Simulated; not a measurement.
**Optical spectrum of ZnGeP2, level by level**

How far do the settings move the optical read-outs of ZnGeP2? The cell comes from an older database entry, whose edges can differ from later determinations, mostly by under a per cent.

Program: an electronic-structure code. Level of theory: DFT, PBE, plane-wave PAW, default files, scalar-relativistic, independent-particle optical response without local fields. Results are calculated unless marked as measured.

The database entry behind the starting cell differs from later determinations by our own check (c about 0.5 % long), so it need not match the best structure at ambient conditions.

## 1. The structure

It takes space group I-42d (No. 122, tetragonal). Conventional cell: a = 5.460 Å, b = 5.460 Å, c = 10.760 Å, α = 90.00°, β = 90.00°, γ = 90.00°. Nearest to Ge lie 4 P at 2.31 Å. Zn has 4 P at 2.40 Å nearest. Nearest to P lie 2 Ge at 2.31 Å and 2 Zn at 2.40 Å. Farther neighbours are not listed.

## 2. Spectrum

The spectrum is a sum over vertical transitions between filled and empty bands at the fixed density, so many empty bands are needed.

File input.yaml:

```yaml
crystal:
  lattice:
    - [-2.73, 2.73, 5.38]
    - [2.73, -2.73, 5.38]
    - [2.73, 2.73, -5.38]
  atoms:
    - { symbol: Ge, position: [0.25, 0.75, 0.5] }
    - { symbol: Ge, position: [0.5, 0.5, 0.0] }
    - { symbol: Zn, position: [0.75, 0.25, 0.5] }
    - { symbol: Zn, position: [0.0, 0.0, 0.0] }
    - { symbol: P, position: [0.139, 0.625, 0.014] }
    - { symbol: P, position: [0.875, 0.861, 0.486] }
    - { symbol: P, position: [0.611, 0.125, 0.986] }
    - { symbol: P, position: [0.375, 0.389, 0.514] }
kpoints:
  mp_grid: { grid: [6, 6, 6] }
scf:
  occupations: { method: fixed }
hamiltonian:
  xc: pbe
  pseudopotentials: { kind: paw }
output:
  optics:
    e_range: [0, 14]
    de: 0.05
    sigma: 0.15
    nscf_kmesh: { grid: [6, 6, 6] }
    bands: { spectra_wanted_up_to: 14 }
```

On the command line:

```sh
$ dft run input.yaml --threads 4 --pin off --max-ram 8192MiB --backend cpu --events-out ev --progress --plain --runs-dir out
```

Numbers of over 12 decimals in the logs are rounded to 6 here.

Log:

```text
[...]
Crystal: 8 atoms, lattice volume = 160.386 Å³
Basis set: ecut = 420 eV, 3081 PW (Γ)
Bands: 44, of which v1, the nominal top of the filled ones, is band 36 counted from 1 (35 counted from 0)
[...]
Space group: I-42d (ITA 122), of the structure as read, at distance tolerance 5.4e-5 Å
k-points: 30 of 216 (time reversal used)
[...]
preconditioner: auto → Resta (q_TF=auto, 2.387 Å⁻¹)  ε∞=3.9  [insulator: Δε(μ)=1.384 eV  Ē_g=14.514 eV  n_scr=36 (ndim 8)  ℏωp=24.9 eV  f_vac=0.006  ε∞_Penn≈3.9]
[...]
SCF 1 converged in 10 iterations: F = -18252.489875 eV  dr2 = 4.42e-12
[...]
SCF converged after 10 iterations
Free energy (F): -18252.489875 eV
[...]
Fermi energy:    7.242973 eV
[...]
(head of the table of spectra)
# eps_inf(xx yy zz) = 12.115324 12.115324 12.490796
# eps_inf_bands = all
# eps_inf_summed_bands(xx yy zz) = 12.051062 12.051062 12.426358
# eps_inf_completed(xx yy zz) = 12.115324 12.115324 12.490796
# k_sum = mesh_cells
# eps2_relative_error = 0.0006
# eps_inf_relative_error = 0.0037
# f_sum_n_eff(xx yy zz) = 32.891217 32.891217 32.872089 of n_electrons = 72.000000
# f_sum_n_eff_momentum_only(xx yy zz) = 33.779341 33.779341 33.739312
# n_bands = 87
# n_bands_set_by = photon_energy
# valid_up_to_ev = 19.882925
# evaluated_top_ev = 47.700000
# all_electron_strengths = true
# band_completion = completed
# lanczos_steps = 8
# wanted_up_to_ev = 14.000000
# change_inside_cells = 0.0001 (estimated)
```

Wall time 1.9 min (4 threads of Arm Neoverse V1, shared host); peak memory 1.7 GiB; 7.2 min of CPU time.

This step gave:

```
electronic dielectric constant ε∞, mean over x, y and z (by symmetry where fewer were run)                                                          : 12.24
absorption onset, first axis (α over 10⁴ cm⁻¹, or the direct gap if that lies higher)                                                               : 1.618 eV
main peak of Im epsilon, first axis                                                                                                                 : 4.420 eV
photocurrent from vertical transitions in a film 500 nm thick on a perfect mirror (two passes), AM1.5G, no front reflection, all carriers collected : 25.59 mA/cm²
least direct gap on the mesh                                                                                                                        : 1.485 eV
bands summed                                                                                                                                        : 87
spectra valid up to                                                                                                                                 : 19.88 eV
program's estimate of the k-sum error in Im epsilon                                                                                                 : 0.06 %
electrons in the f-sum                                                                                                                              : 32.89
```

Im ε against photon energy; read off at these points:

```csv
photon energy (eV),E ∥ x or y,E ∥ z
1.000,0,0
1.250,0.00105,0.00463
1.500,0.168,0.310
1.750,0.896,1.12
2.000,2.21,3.21
2.250,9.58,12.1
2.500,13.7,12.6
2.750,12.0,11.3
3.000,11.6,11.6
3.250,12.4,13.7
3.500,13.1,16.5
3.750,15.9,22.1
3.850,17.1,23.3
4.000,18.1,22.3
4.250,18.7,18.1
4.400,19.5,16.0
4.500,19.3,15.8
4.750,16.6,12.7
5.000,14.8,10.8
5.250,15.3,11.3
5.500,13.6,12.1
5.750,10.4,11.9
6.000,8.99,10.2
6.250,8.02,8.29
6.500,7.03,7.52
6.750,6.23,6.60
7.000,5.31,5.29
7.250,4.52,4.67
7.500,3.70,3.98
7.750,3.19,3.26
8.000,3.05,2.82
8.250,2.94,2.57
8.500,2.79,2.61
8.750,2.49,2.36
9.000,2.26,2.14
9.250,2.07,1.87
9.500,1.94,1.80
9.750,1.82,1.81
10.000,1.63,1.68
10.250,1.48,1.49
10.500,1.36,1.45
10.750,1.18,1.29
11.000,1.06,1.16
11.250,0.977,1.05
11.500,0.906,0.965
11.750,0.868,0.924
12.000,0.787,0.870
12.250,0.760,0.824
12.500,0.725,0.771
12.750,0.639,0.673
13.000,0.553,0.573
13.250,0.515,0.516
13.500,0.477,0.467
13.750,0.443,0.438
14.000,0.419,0.420
```

The Im ε (E ∥ x or y) has its highest peak at 4.4 eV. 

## 3. Functional LDA

Another local or semilocal functional on the same cell shows how much of the result is the choice of functional.

This step: DFT, LDA, plane-wave PAW, default files, scalar-relativistic, independent-particle optical response without local fields.

Changes to input.yaml since step 2:

```diff
@@ -19,3 +19,3 @@
 hamiltonian:
-  xc: pbe
+  xc: lda
   pseudopotentials: { kind: paw }
```

Log:

```text
[...]
Crystal: 8 atoms, lattice volume = 160.386 Å³
Basis set: ecut = 420 eV, 3081 PW (Γ)
Bands: 44, of which v1, the nominal top of the filled ones, is band 36 counted from 1 (35 counted from 0)
[...]
k-points: 30 of 216 (time reversal used)
[...]
SCF 1 converged in 11 iterations: F = -17829.345266 eV  dr2 = 2.79e-12
[...]
SCF converged after 11 iterations
Free energy (F): -17829.345266 eV
[...]
Fermi energy:    6.988718 eV
[...]
(head of the table of spectra)
# eps_inf(xx yy zz) = 12.969195 12.969195 13.380098
# eps_inf_bands = all
# eps_inf_summed_bands(xx yy zz) = 12.904491 12.904491 13.315224
# eps_inf_completed(xx yy zz) = 12.969195 12.969195 13.380098
# k_sum = mesh_cells
# eps2_relative_error = 0.0007
# eps_inf_relative_error = 0.0037
# f_sum_n_eff(xx yy zz) = 32.838864 32.838864 32.819927 of n_electrons = 72.000000
# f_sum_n_eff_momentum_only(xx yy zz) = 33.820951 33.820951 33.782135
# n_bands = 87
# n_bands_set_by = photon_energy
# valid_up_to_ev = 19.710439
# evaluated_top_ev = 47.650000
# all_electron_strengths = true
# band_completion = completed
# lanczos_steps = 8
# wanted_up_to_ev = 14.000000
# change_inside_cells = 0.0001 (estimated)
```

The job ended after 1.9 min (4 threads; peak memory 1.8 GiB).

Numbers from this step:

```
electronic dielectric constant ε∞, mean over x, y and z (by symmetry where fewer were run)                                                          : 13.11
absorption onset, first axis (α over 10⁴ cm⁻¹, or the direct gap if that lies higher)                                                               : 1.448 eV
main peak of Im epsilon, first axis                                                                                                                 : 4.305 eV
photocurrent from vertical transitions in a film 500 nm thick on a perfect mirror (two passes), AM1.5G, no front reflection, all carriers collected : 31.40 mA/cm²
least direct gap on the mesh                                                                                                                        : 1.301 eV
spectra valid up to                                                                                                                                 : 19.71 eV
program's estimate of the k-sum error in Im epsilon                                                                                                 : 0.07 %
electrons in the f-sum                                                                                                                              : 32.84
```

The runs together, line E ∥ x or y. Table of Im ε, E ∥ x or y by photon energy; read off at these points:

```csv
photon energy (eV),base run,functional LDA
1.000,0,1.4e-4
1.250,0.00105,0.0729
1.500,0.168,0.718
1.750,0.896,1.51
2.000,2.21,5.18
2.250,9.58,13.9
2.500,13.7,13.8
2.750,12.0,12.4
3.000,11.6,12.3
3.250,12.4,13.6
3.500,13.1,14.9
3.750,15.9,18.5
4.000,18.1,18.7
4.250,18.7,19.5
4.300,19.1,19.6
4.400,19.5,19.3
4.500,19.3,18.4
4.750,16.6,15.8
5.000,14.8,15.1
5.250,15.3,15.2
5.500,13.6,12.3
5.750,10.4,9.81
6.000,8.99,8.59
6.250,8.02,7.60
6.500,7.03,6.70
6.750,6.23,5.83
7.000,5.31,4.96
7.250,4.52,4.20
7.500,3.70,3.43
7.750,3.19,3.08
8.000,3.05,2.91
8.250,2.94,2.83
8.500,2.79,2.67
8.750,2.49,2.39
9.000,2.26,2.20
9.250,2.07,1.97
9.500,1.94,1.83
9.750,1.82,1.74
10.000,1.63,1.57
10.250,1.48,1.42
10.500,1.36,1.27
10.750,1.18,1.12
11.000,1.06,1.01
11.250,0.977,0.949
11.500,0.906,0.877
11.750,0.868,0.837
12.000,0.787,0.772
12.250,0.760,0.740
12.500,0.725,0.709
12.750,0.639,0.617
13.000,0.553,0.537
13.250,0.515,0.512
13.500,0.477,0.467
13.750,0.443,0.428
14.000,0.419,0.404
```

ε∞ goes from 12.2 to 13.1, the least direct gap goes from 1.49 to 1.30 eV, the onset goes from 1.62 to 1.45 eV and the main peak goes from 4.42 to 4.30 eV, at about the same cost.

## 4. Spin-orbit coupling

Does spin-orbit coupling matter here? It needs spinor wave functions, so it costs several times more.

This step: DFT, PBE, plane-wave PAW, default files, with spin-orbit coupling, independent-particle optical response without local fields.

Changes to input.yaml since step 3:

```diff
@@ -19,4 +19,7 @@
 hamiltonian:
-  xc: lda
-  pseudopotentials: { kind: paw }
+  xc: pbe
+  pseudopotentials: { kind: paw_fr }
+magnetization:
+  noncollinear: true
+  spin_orbit: true
 output:
```

Log:

```text
[...]
Crystal: 8 atoms, lattice volume = 160.386 Å³
Basis set: ecut = 420 eV, 3081 PW (Γ)
Bands: 88, of which v1, the nominal top of the filled ones, is band 72 counted from 1 (71 counted from 0)
[...]
k-points: 30 of 216 (time reversal used)
[...]
SCF 1 converged in 13 iterations: F = -18252.838197 eV  dr2 = 3.07e-12
[...]
SCF converged after 13 iterations
Magnetization: |M| = 0.0000 μB,  M = (+0.0000, +0.0000, +0.0000) μB
[...]
Free energy (F): -18252.838197 eV
[...]
Fermi energy:    7.254885 eV
[...]
(head of the table of spectra)
# eps_inf(xx yy zz) = 12.117337 12.117337 12.493349
# eps_inf_bands = all
# eps_inf_summed_bands(xx yy zz) = 12.053060 12.053060 12.428894
# eps_inf_completed(xx yy zz) = 12.117337 12.117337 12.493349
# k_sum = mesh_cells
# eps2_relative_error = 0.0006
# eps_inf_relative_error = 0.0037
# f_sum_n_eff(xx yy zz) = 32.891515 32.891515 32.872387 of n_electrons = 72.000000
# f_sum_n_eff_momentum_only(xx yy zz) = 33.778893 33.778893 33.738894
# n_bands = 174
# n_bands_set_by = photon_energy
# valid_up_to_ev = 19.883525
# evaluated_top_ev = 48.050000
# all_electron_strengths = true
# band_completion = completed
# lanczos_steps = 8
# wanted_up_to_ev = 14.000000
# change_inside_cells = 0.0001 (estimated)
```

It took 18 min on 4 threads; peak memory 5.3 GiB; 60 min of CPU time.

Numbers from this step:

```
electronic dielectric constant ε∞, mean over x, y and z (by symmetry where fewer were run)                                                          : 12.24
absorption onset, first axis (α over 10⁴ cm⁻¹, or the direct gap if that lies higher)                                                               : 1.618 eV
main peak of Im epsilon, first axis                                                                                                                 : 4.424 eV
photocurrent from vertical transitions in a film 500 nm thick on a perfect mirror (two passes), AM1.5G, no front reflection, all carriers collected : 25.72 mA/cm²
least direct gap on the mesh                                                                                                                        : 1.473 eV
bands summed                                                                                                                                        : 174
spectra valid up to                                                                                                                                 : 19.88 eV
program's estimate of the k-sum error in Im epsilon                                                                                                 : 0.06 %
electrons in the f-sum                                                                                                                              : 32.89
```

The runs together, line E ∥ x or y. The Im ε, E ∥ x or y by photon energy; read off at these points:

```csv
photon energy (eV),base run,spin-orbit coupling
1.250,0.00105,0.00153
1.500,0.168,0.176
1.750,0.896,0.895
2.000,2.21,2.24
2.250,9.58,9.58
2.500,13.7,13.6
2.750,12.0,12.0
3.000,11.6,11.6
3.250,12.4,12.4
3.500,13.1,13.1
3.750,15.9,15.9
4.000,18.1,18.1
4.250,18.7,18.7
4.400,19.5,19.5
4.500,19.3,19.3
4.750,16.6,16.5
5.000,14.8,14.8
5.250,15.3,15.3
5.500,13.6,13.5
5.750,10.4,10.4
6.000,8.99,8.98
6.250,8.02,8.01
6.500,7.03,7.03
6.750,6.23,6.24
7.000,5.31,5.30
7.250,4.52,4.52
7.500,3.70,3.70
7.750,3.19,3.20
8.000,3.05,3.06
8.250,2.94,2.95
8.500,2.79,2.77
8.750,2.49,2.48
9.000,2.26,2.28
9.250,2.07,2.09
9.500,1.94,1.95
9.750,1.82,1.80
10.000,1.63,1.63
10.250,1.48,1.50
10.500,1.36,1.34
10.750,1.18,1.18
11.000,1.06,1.06
11.250,0.977,0.969
11.500,0.906,0.916
11.750,0.868,0.866
12.000,0.787,0.786
12.250,0.760,0.763
12.500,0.725,0.716
12.750,0.639,0.638
13.000,0.553,0.559
13.250,0.515,0.511
13.500,0.477,0.481
13.750,0.443,0.446
14.000,0.419,0.420
```

ε∞ stays at 12.2, the least direct gap goes from 1.49 to 1.47 eV, the onset stays at 1.62 eV and the main peak stays at 4.42 eV, at 9.6 times the base run's time.

## 5. The ladder

Times are for 4 threads of Arm Neoverse V1, shared host. The series side by side:

```csv
no.,run,"electronic dielectric constant ε∞, mean over x, y and z (by symmetry where fewer were run)",least direct gap on the mesh (eV),"absorption onset, first axis (α over 10⁴ cm⁻¹, or the direct gap if that lies higher) (eV)","main peak of Im epsilon, first axis (eV)",time,memory (GiB)
1,spectrum,12.24,1.485,1.618,4.420,1.9 min,1.7
2,functional LDA,13.11,1.301,1.448,4.305,1.9 min,1.8
3,spin-orbit coupling,12.24,1.473,1.618,4.424,18 min,5.3
```

## 6. What came out

```
electronic dielectric constant ε∞, mean over x, y and z (by symmetry where fewer were run) (independent particles)                                  : 12.2
absorption onset, first axis (α over 10⁴ cm⁻¹, or the direct gap if that lies higher)                                                               : 1.62 eV
main peak of Im epsilon, first axis                                                                                                                 : 4.42 eV
photocurrent from vertical transitions in a film 500 nm thick on a perfect mirror (two passes), AM1.5G, no front reflection, all carriers collected : 25.6 mA/cm²
```

In words: ε∞ moves most in “functional LDA” (+7 %). It changes by under 1 % in “spin-orbit coupling”. The absorption coefficient passes 10⁴ cm⁻¹ at 1.62 eV, in the infrared, so it absorbs across the visible. Across the runs of step 5 the electronic dielectric constant ε∞, mean over x, y and z (by symmetry where fewer were run) runs from 12.2 (spectrum) to 13.1 (functional LDA), while the wall time spans a factor of 9.8. Excitons and phonon-assisted transitions are missing, and so are local fields; PBE gaps are as a rule too small, which pulls the onset down and ε∞ up. In the base run ε includes the program's bounded estimate of what the bands above those summed add.

[Logs are printed without paths, hosts, clocks, repeated set-up lines and the standing remarks that a program may print on its own settings, such as how far it seeks lower states.]

[Hosts, paths, dates, database ids (printed as entryN), source tags and the programs' standing remarks are cut or masked in the printed files.]
